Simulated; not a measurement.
## Bands by layer and vacuum level of the (311) face of fcc Ca (9-atom slab)

How far below the vacuum do the levels of the (311) face of fcc Ca (9-atom slab) lie, and where along the normal do they sit?

Program: an electronic-structure code. Level of theory: DFT, LDA, plane-wave PAW, default files, scalar-relativistic. Results are calculated unless marked as measured.

Report form: the programs' logs are mostly left out.

### Step 1. The structure

It takes space group Fm-3m (No. 225, cubic). Conventional cell: a = 5.588 Å, b = 5.588 Å, c = 5.588 Å, α = 90.00°, β = 90.00°, γ = 90.00°. Nearest to Ca lie 12 Ca at 3.95 Å.

### Step 2. The crystal that the slab is cut from

The crystal itself, as given and without relaxation, is the reference for what the surface changes.

Input file input.yaml:

```yaml
crystal:
  lattice:
    - [0.0, 2.7942, 2.7942]
    - [2.7942, 0.0, 2.7942]
    - [2.7942, 2.7942, 0.0]
  atoms:
    - { symbol: Ca, position: [0.0, 0.0, 0.0] }
kpoints:
  mp_grid: { grid: [12, 12, 12] }
scf:
  occupations: { method: fermi_dirac, width: 0.05 }
  n_extra_bands: 12
hamiltonian:
  xc: lda
  pseudopotentials: { kind: paw }
output:
  forces: true
  stress: true
  efg: { contact_densities: true }
  dos:
    projected: true
    de: 0.05
    e_range: [-30, 12]
    nscf_kmesh: { grid: [18, 18, 18] }
```

The run is started by

```console
$ dft run input.yaml --threads 4 --pin off --max-ram 8192MiB --backend cpu --events-out ev --progress --plain --runs-dir out
```

Wall time 2.2 s (4 threads of Arm Neoverse V2, shared host); peak memory 0.31 GiB.

Numbers from this step:

| Item | Value |
| --- | --- |
| free energy | -1772.5676 eV |
| energy at zero smearing | -1772.5612 eV |
| smearing term TS | 0.01282 eV |
| Fermi energy | 4.513 eV |
| symmetry operations | 48 |
| pressure | -2.121 GPa |
| zero of energy | Fermi level |
| share of occupied states in no projected shell | 0.0609 of the occupied states in the window |
| DOS at the Fermi level | 1.587 states/eV/cell |

Recipe: projected DOS times atomic cross section and asymmetry factor (linear light, 54.7° from the polarisation), occupied states only, Fermi edge at 77 K, a Lorentzian width of 0.1 eV growing by 0 eV per eV of binding energy, and a resolution of 0.6 eV. Curves are cut 10 eV under the photon energy, above any shell that the free atom's threshold puts out of reach, or at the lower edge of the window: 11.2 eV at 21.2 eV, 24.6 eV at 150 eV, 24.6 eV at 1253.6 eV, 24.6 eV at 1486.7 eV and 24.6 eV at 5414.7 eV. Matrix elements of the solid and inelastic losses aren't modelled, nor non-dipole terms, which matter above 3 keV.

How the area divides among the shells (%):

```
 shell  21.2 eV  150 eV  1253.6 eV  1486.7 eV  5414.7 eV
 Ca 4s      7.3     1.5        3.1        3.5        9.8
 Ca 3p      0.0    94.9       96.6       96.2       90.1
Ca 3d*     92.7     3.6        0.3        0.2        0.1
```

Cross sections used, in Mb an electron:

```
 shell  21.2 eV  150 eV  1253.6 eV  1486.7 eV  5414.7 eV
 Ca 4s    0.084   0.010     2.4e-4     1.7e-4     8.7e-6
 Ca 3p        -    0.16     0.0018     0.0011     2.0e-5
Ca 3d*      3.3   0.075     6.2e-5     3.2e-5     1.4e-7
```

At the Fermi level the DOS is 1.59 states/eV a cell.

### Step 3. Relaxation

System of this step: Ca. The cell holds 9 atoms: 9 Ca. Cell: a = 3.952 Å, b = 8.836 Å, c = 27.480 Å, α = 90.0°, β = 90.0°, γ = 132.1°. It derives from Ca. How the cell was made: stoichiometric; both faces alike. Regions: L1, 1 atom (1 Ca); L2, 1 atom (1 Ca); L3, 1 atom (1 Ca); mid, 1 atom (1 Ca); rest, 5 atoms (5 Ca). Vacuum lies along c.

Levels and vacuum steps follow bond lengths, so the atoms are relaxed first. 3 atoms are held to stand for the bulk.

Input file input.yaml:

```yaml
crystal:
  lattice:
    - [3.951595536, 0.0, 0.0]
    - [-5.927393304, 6.552979858, 0.0]
    - [0.0, 0.0, 27.4797279843]
  atoms:
    - { symbol: Ca, position: [0.363636364, 0.575757576, 0.745266765] }
    - { symbol: Ca, position: [0.181818182, 0.121212121, 0.683950074] }
    - { symbol: Ca, position: [1.0, 0.666666667, 0.622633383] }
    - { symbol: Ca, position: [0.818181818, 0.212121212, 0.561316691] }
    - { symbol: Ca, position: [0.636363636, 0.757575758, 0.5] }
    - { symbol: Ca, position: [0.454545455, 0.303030303, 0.438683309] }
    - { symbol: Ca, position: [0.272727273, 0.848484848, 0.377366617] }
    - { symbol: Ca, position: [0.090909091, 0.393939394, 0.316049926] }
    - { symbol: Ca, position: [0.909090909, 0.939393939, 0.254733235] }
kpoints:
  mp_grid: { grid: [10, 10, 1] }
scf:
  occupations: { method: fermi_dirac, width: 0.05 }
  n_extra_bands: 9
hamiltonian:
  xc: lda
  pseudopotentials: { kind: paw }
output:
  forces: true
  write_potential: true
  volumetric_format: []
relax:
  f_tol: 0.03
  max_steps: 45
  constraints: [{ sites: [3, 4, 5] }]
```

Run time: 99 s. Hardware: 4 threads; peak memory 1.6 GiB; 6.5 min of CPU time.

The steps of the relaxation:

```
step  energy less that of the first step (eV)  largest force component (eV/Å)
   1                                   0.0000                          0.3502
   2                                  -0.1282                          0.2582
   3                                  -0.2077                          0.0876
   4                                  -0.2482                          0.0371
   5                                  -0.2542                          0.0765
   6                                  -0.2593                          0.0062
   7                                  -0.2593                          0.0062
```

Forces are held to the 4 operations that the run works with; a distortion that breaks them can't arise in this run.

The atoms that moved most (Å):

```
atom     dx      dy      dz  length
 Ca9  0.000   0.202   0.701   0.729
 Ca1  0.000  -0.202  -0.701   0.729
 Ca8  0.000   0.207   0.342   0.400
 Ca2  0.000  -0.207  -0.342   0.400
 Ca7  0.000   0.078   0.279   0.290
 Ca3  0.000  -0.078  -0.279   0.290
```

Numbers from this step:

| Item | Value |
| --- | --- |
| free energy | -15951.4409 eV |
| energy at zero smearing | -15951.3937 eV |
| smearing term TS | 0.09447 eV |
| Fermi energy | 1.297 eV |
| symmetry operations | 4 |
| work function, upper face | 2.841 eV |
| work function, lower face | 2.841 eV |

Moves this large partly reflect the lattice, which isn't this functional's own: the parent crystal stands at -2.1 GPa.

### Step 4. Layer-resolved bands, DOS and potential

This is the main run. States are solved along the surface zone's path and weighed by where they lie along the normal, since photoemission sees the top layers.

Input file input.yaml:

```yaml
crystal:
  lattice:
    - [3.951595536, 0.0, 0.0]
    - [-5.927393304, 6.552979858, 0.0]
    - [0.0, 0.0, 27.4797279843]
  atoms:
    - { symbol: Ca, position: [0.3173377676, 0.544891845, 0.7197619745] }
    - { symbol: Ca, position: [0.1344466619, 0.0896311078, 0.6714992241] }
    - { symbol: Ca, position: [0.9820354088, 0.6546902725, 0.6124655285] }
    - { symbol: Ca, position: [0.8181818182, 0.2121212121, 0.561316691] }
    - { symbol: Ca, position: [0.6363636364, 0.7575757576, 0.5] }
    - { symbol: Ca, position: [0.4545454547, 0.3030303031, 0.438683309] }
    - { symbol: Ca, position: [0.2906918641, 0.8604612427, 0.3875344715] }
    - { symbol: Ca, position: [0.138280611, 0.4255204073, 0.3285007759] }
    - { symbol: Ca, position: [0.9553895053, 0.9702596701, 0.2802380255] }
kpoints:
  mp_grid: { grid: [12, 12, 1] }
scf:
  occupations: { method: fermi_dirac, width: 0.05 }
  n_extra_bands: 21
hamiltonian:
  xc: lda
  pseudopotentials: { kind: paw }
output:
  forces: true
  write_potential: true
  volumetric_format: []
  efg: { contact_densities: true }
  dos:
    projected: true
    de: 0.05
    e_range: [-30, 12]
    method: { smearing: { sigma: 0.15, scheme: gaussian } }
  eigenstates:
    kpoints:
      - [0.5, 0.0, 0.0]
      - [0.46428571, 0.0, 0.0]
      - [0.42857143, 0.0, 0.0]
      - [0.39285714, 0.0, 0.0]
      - [0.35714286, 0.0, 0.0]
      - [0.32142857, 0.0, 0.0]
      # [... 38 more points ...]
      - [0.4, -0.4, 0.0]
      - [0.45, -0.45, 0.0]
    e_range: [-8.0, 4.0]
    unfold:
      supercell_matrix: [[1, 0, 0], [0, 1, 0], [0, 0, 1]]
      layers:
        axis: 3
        edges: [0.134676, 0.358017, 0.42222, 0.57778, 0.641982, 0.865324]
```

Wall time 62 s (4 threads); peak memory 2.3 GiB.

This step gave:

| Item | Value |
| --- | --- |
| free energy | -15951.4394 eV |
| energy at zero smearing | -15951.3915 eV |
| smearing term TS | 0.09565 eV |
| Fermi energy | 1.292 eV |
| share of occupied states in no projected shell | 0.061 of the occupied states in the window |
| DOS at the Fermi level | 11.88 states/eV/cell |
| work function, upper face | 2.845 eV |
| work function, lower face | 2.845 eV |

A(k,E), total over k along the path and E. Zero: Fermi level.

Ten even steps from '0' (0.0 eV⁻¹) to '9' (13.5 eV⁻¹), each cell a mean:
```
456666655555445455677655565554
567888666566654557987666677655
999876544445699899655544457999
776556544455578876555544456777
544432344421355754221244554555
443222223211244322212122323344
343221123221231122222223322223
323222210112221112222210011012
012322111122111111212211110110
000111100012001111232100001110
000011011111100011121011101100
000001100011100000001100011000
000000111110000000000111110000
000000001100000000000001100000
000000000000000000000000000000
000000000000000000000000000000
000000000000000000000000000000
000000000000000000000000000000
000000000000000000000000000000
000000000000000000000000000000
000000000000000000000000000000
000000000000000000000000000000
```
Columns: k along the path (Å⁻¹) from 0 to 3.82 (not evenly spaced); rows upwards: E (eV) from -7.7 to 1.82.

A(k,E), top over k along the path and E. Zero: Fermi level.

Ten even steps from '0' (0.00 eV⁻¹) to '9' (3.39 eV⁻¹), each cell a mean:
```
577777665554456667777665666665
557888777777755567898777787655
998877665555798788766655568899
766556654556678876666654456777
544322244422355653221234443455
333222222211233222211122222233
333221122221221122222222211112
222222210112211111222210001012
001221111122101111222111110110
000111100012000111122100001100
000011011111100001111011111100
000001100011000000000100011000
000000011110000000000011110000
000000000000000000000000000000
000000000000000000000000000000
000000000000000000000000000000
000000000000000000000000000000
000000000000000000000000000000
000000000000000000000000000000
000000000000000000000000000000
000000000000000000000000000000
000000000000000000000000000000
```
Columns: k along the path (Å⁻¹) from 0 to 3.82 (not evenly spaced); rows upwards: E (eV) from -7.7 to 1.82.

A(k,E), middle over k along the path and E. Zero: Fermi level.

Ten even steps from '0' (0.00 eV⁻¹) to '9' (4.18 eV⁻¹), each cell a mean:
```
234555654455323323577654453222
666787544444653457876444456545
888765432334599998645432346998
665444443443467764433443445666
433322345421255653211245544444
433211222211244322111122222244
243221123221131122222223322222
322112210112221112121120001013
013332111121111011211211100111
000211100012001100122100001010
000010011111100112221011110100
000001000001100000001000001000
000000110111000000000110110000
000000011100000000000011100000
000000000000000000000000000000
000000000000000000000000000000
000000000000000000000000000000
000000000000000000000000000000
000000000000000000000000000000
000000000000000000000000000000
000000000000000000000000000000
000000000000000000000000000000
```
Columns: k along the path (Å⁻¹) from 0 to 3.82 (not evenly spaced); rows upwards: E (eV) from -7.7 to 1.82.

Peaks of A(k,E) at the labelled points: for each region the eleven nearest the zero at most, each over 6 % of that point's highest, and the highest may be left out; weight and spread sum the levels within three half widths or 0.3 eV, so near peaks share levels. Peaks of the spectral function, the first 40 of 138 rows:

```
point  weight on  E (eV)  A (1/eV)  weight near the peak  rms spread of levels (eV)
(½,0)      total   -1.36     7.752                     4                      0.121
(½,0)      total   -1.16     6.835                     4                      0.121
(½,0)      total   -0.68     5.355                     2                      0.086
(½,0)      total   -0.52     6.146                     4                      0.165
(½,0)      total   -0.32     7.371                     4                      0.168
(½,0)      total    0.16     11.77                     5                      0.132
(½,0)      total    0.52     10.96                     8                      0.162
(½,0)      total    0.78     17.27                     8                      0.132
(½,0)      total    1.24     10.65                     4                      0.108
(½,0)        top   -1.36     1.102                 0.748                      0.119
(½,0)        top   -1.12     1.592                 0.748                      0.119
(½,0)        top    -0.7      1.31                 0.405                      0.079
(½,0)        top   -0.28     1.849                 0.871                      0.151
(½,0)        top    0.14     2.907                  1.24                      0.132
(½,0)        top    0.48     2.353                 1.442                      0.183
(½,0)        top     0.8     4.829                  1.94                      0.099
(½,0)        top    1.26     2.405                 0.796                      0.099
(½,0)     middle   -1.36     3.141                 1.205                      0.094
(½,0)     middle   -0.54     2.229                  1.25                      0.156
(½,0)     middle    -0.3     2.061                 1.289                      0.179
(½,0)     middle   -0.06     2.006                 1.438                      0.175
(½,0)     middle    0.16     3.303                 1.392                      0.132
(½,0)     middle    0.52     3.349                  2.07                      0.154
(½,0)     middle    0.78     4.489                 2.403                      0.159
(½,0)     middle       1      2.93                 2.442                      0.199
(½,0)     middle    1.22     3.451                 1.446                      0.111
    Γ      total    -1.9     3.449                     1                          0
    Γ      total   -0.92      5.46                     3                      0.132
    Γ      total   -0.76     5.104                     2                      0.085
    Γ      total    -0.4     5.522                     3                      0.127
    Γ      total   -0.26     6.237                     4                      0.166
    Γ      total    0.04     7.742                     4                      0.165
    Γ      total    0.34     5.827                     4                      0.196
    Γ      total    0.56     8.713                     4                      0.141
    Γ      total    0.96     5.791                     3                      0.193
    Γ      total     1.3     11.82                     4                      0.055
    Γ        top    -1.9     0.871                 0.254                          0
    Γ        top   -0.92     1.095                 0.575                      0.129
    Γ        top   -0.76     1.105                 0.421                      0.085
    Γ        top   -0.28     1.568                 0.887                      0.158
```

The DOS has structure finer than the step of the table below, so its rows give means over 1 eV, whole bins alone (the curve runs from -25.5 to 1.52 eV). Peaks (eV: height): total -23.5: 41.2, -22.8: 80.1, 0.7: 23.0; Ca 3d* 0.7: 22.5; Ca 4s -0.8: 5.93; Ca 4p -1.7: 0.0445; Ca 3p -23.5: 41.2, -22.8: 80.0.

* holds the states left over by the projection beside any projected weight of its own. DOS against E, zero at the Fermi level; means over each step; values in states/eV/cell:

```
E (eV)  total   Ca 3d*    Ca 4s    Ca 4p  Ca 3p
   -24   5.35        0  0.00860        0   5.34
   -23   47.0        0   0.0924        0   46.9
   -22   1.60        0  0.00254        0   1.60
   -21      0        0        0        0      0
   -20      0        0        0        0      0
   -19      0        0        0        0      0
   -18      0        0        0        0      0
   -17      0        0        0        0      0
   -16      0        0        0        0      0
   -15      0        0        0        0      0
   -14      0        0        0        0      0
   -13      0        0        0        0      0
   -12      0        0        0        0      0
   -11      0        0        0        0      0
   -10      0        0        0        0      0
    -9      0        0        0        0      0
    -8      0        0        0        0      0
    -7      0        0        0        0      0
    -6      0        0        0        0      0
    -5      0        0        0        0      0
    -4  0.522  0.00238    0.517  0.00243      0
    -3   2.33   0.0339     2.27   0.0222      0
    -2   4.06    0.226     3.80   0.0386      0
    -1   6.71     1.45     5.23   0.0291      0
     0   12.8     10.5     2.34  0.00702      0
     1   20.1     19.7    0.467  0.00309      0
```

Sums over each group's atoms; a table of it gives point samples, which can step over narrow peaks. Table of DOS of the group by E, zero at the Fermi level; 7 of 15 lines; values in states/eV:

```
E (eV)  other layers: Ca 4s  layer 1: Ca 4s  layer 3: Ca 4s  layer 2: Ca 4s  middle: Ca 4s  other layers: Ca 4p  layer 3: Ca 4p
   -24               9.0e-5          6.3e-6          5.3e-5          2.6e-5         2.1e-6                    0               0
   -23               0.0777          0.0113          0.0190          0.0102         0.0129                    0               0
   -22                    0               0               0               0              0                    0               0
   -21                    0               0               0               0              0                    0               0
   -20                    0               0               0               0              0                    0               0
   -19                    0               0               0               0              0                    0               0
   -18                    0               0               0               0              0                    0               0
   -17                    0               0               0               0              0                    0               0
   -16                    0               0               0               0              0                    0               0
   -15                    0               0               0               0              0                    0               0
   -14                    0               0               0               0              0                    0               0
   -13                    0               0               0               0              0                    0               0
   -12                    0               0               0               0              0                    0               0
   -11                    0               0               0               0              0                    0               0
   -10                    0               0               0               0              0                    0               0
    -9                    0               0               0               0              0                    0               0
    -8                    0               0               0               0              0                    0               0
    -7                    0               0               0               0              0                    0               0
    -6                    0               0               0               0              0                    0               0
    -5                    0               0               0               0              0                    0               0
    -4                0.205          0.0140          0.0495          0.0274         0.0617               5.4e-4          1.0e-4
    -3                 1.11           0.168           0.302           0.222          0.181               0.0113         0.00244
    -2                 2.00           0.396           0.348           0.435          0.439               0.0216         0.00577
    -1                 2.98           0.614           0.570           0.626          0.610               0.0164         0.00359
     0                 1.11           0.250           0.215           0.210          0.238              0.00312          6.1e-4
     1                0.309           0.128          0.0442          0.0658         0.0391              0.00179          3.4e-4
```

[end of part 1 of 2]

[Logs are printed without paths, hosts, clocks, repeated set-up lines and the standing remarks that a program may print on its own settings, such as how far it seeks lower states.]

[Hosts, paths, dates, database ids (printed as entryN), source tags and the programs' standing remarks are cut or masked in the printed files.]

[Maps of the electrostatic potential energy from the program leave out the sawtooth potential of an applied field or a dipole correction, so their vacuum need not be flat; work functions include it.]
